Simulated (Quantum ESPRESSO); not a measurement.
# ZnSe (Stilleite): electronic free energy of the static lattice less the lowest against volume, fitted and tested on a withheld row

System: ZnSe (Stilleite), 1 Zn and 1 Se in the cell, space group F-43m. From the study “ZnSe (Stilleite): phonon frequency against volume, with a fit”.

Method: DFT PBE, scalar-relativistic, plane waves, PseudoDojo norm-conserving pseudopotentials (Quantum ESPRESSO 7.5). Settings shared by all rows: cutoff 95 Ry, 8×8×8 k-mesh, fixed occupations, SCF threshold 1.00e-12 Ry.

Each row is one run; the cell is scaled evenly and the fractional positions agree within 0.0002.

Computed values, one withheld (times on 4 MPI ranks of Arm Neoverse V2, shared host):

```
volume (Å³/atom)  electronic free energy of the static lattice less the lowest (meV/atom)  time
          22.094                                                                    17.27  13 s
          22.799                                                                        ?  13 s
          23.504                                                                     0.00  14 s
          24.209                                                                     3.56  15 s
          24.915                                                                    13.53  20 s
```

Choose a law, fit it, and give the withheld electronic free energy of the static lattice less the lowest (volume = 22.799 Å³/atom).

**Law.** Energy against volume follows the Birch–Murnaghan form, which is a polynomial in the Eulerian strain: second order (which fixes B′ at 4), a parabola in t = (V/23.504)^(−2/3) − 1. In symbols, E = c0 + c1 t + c2 t², with electronic free energy of the static lattice less the lowest in meV/atom.

**Fit.** Least squares on 4 rows gives c0 = 0.041849, c1 = 8.3338 and c2 = 9516.24.

```
volume (Å³/atom)          t  computed     fit  computed − fit
          22.094   0.042105     17.27  17.264           0.006
          23.504          0      0.00   0.042          -0.042
          24.209   -0.01951      3.56   3.501           0.059
          24.915  -0.038121     13.53  13.553          -0.023
```

The slope vanishes at t = -4.38e-4, so the minimum lies at V = 23.504 × (1 + t)^(−3/2) = 23.52 Å³/atom. There B = V d²E/dV² = (4/9)(1 + t)² (d²E/dt²) / V = 57.6 GPa.

**Prediction.** At volume = 22.799 Å³/atom, t = 0.02051, so the law predicts 4.216 meV/atom. The computed value is 4.08 meV/atom, 0.136 below the prediction. The row lies between fitted rows, so this is an interpolation.

[Host names and launcher messages were left out of these logs when they were recorded.]

[Logs are printed without paths, hosts, clocks, repeated set-up lines and the standing remarks that a program may print on its own settings, such as how far it seeks lower states.]

[Hosts, paths, dates, database ids (printed as entryN), source tags and the programs' standing remarks are cut or masked in the printed files.]
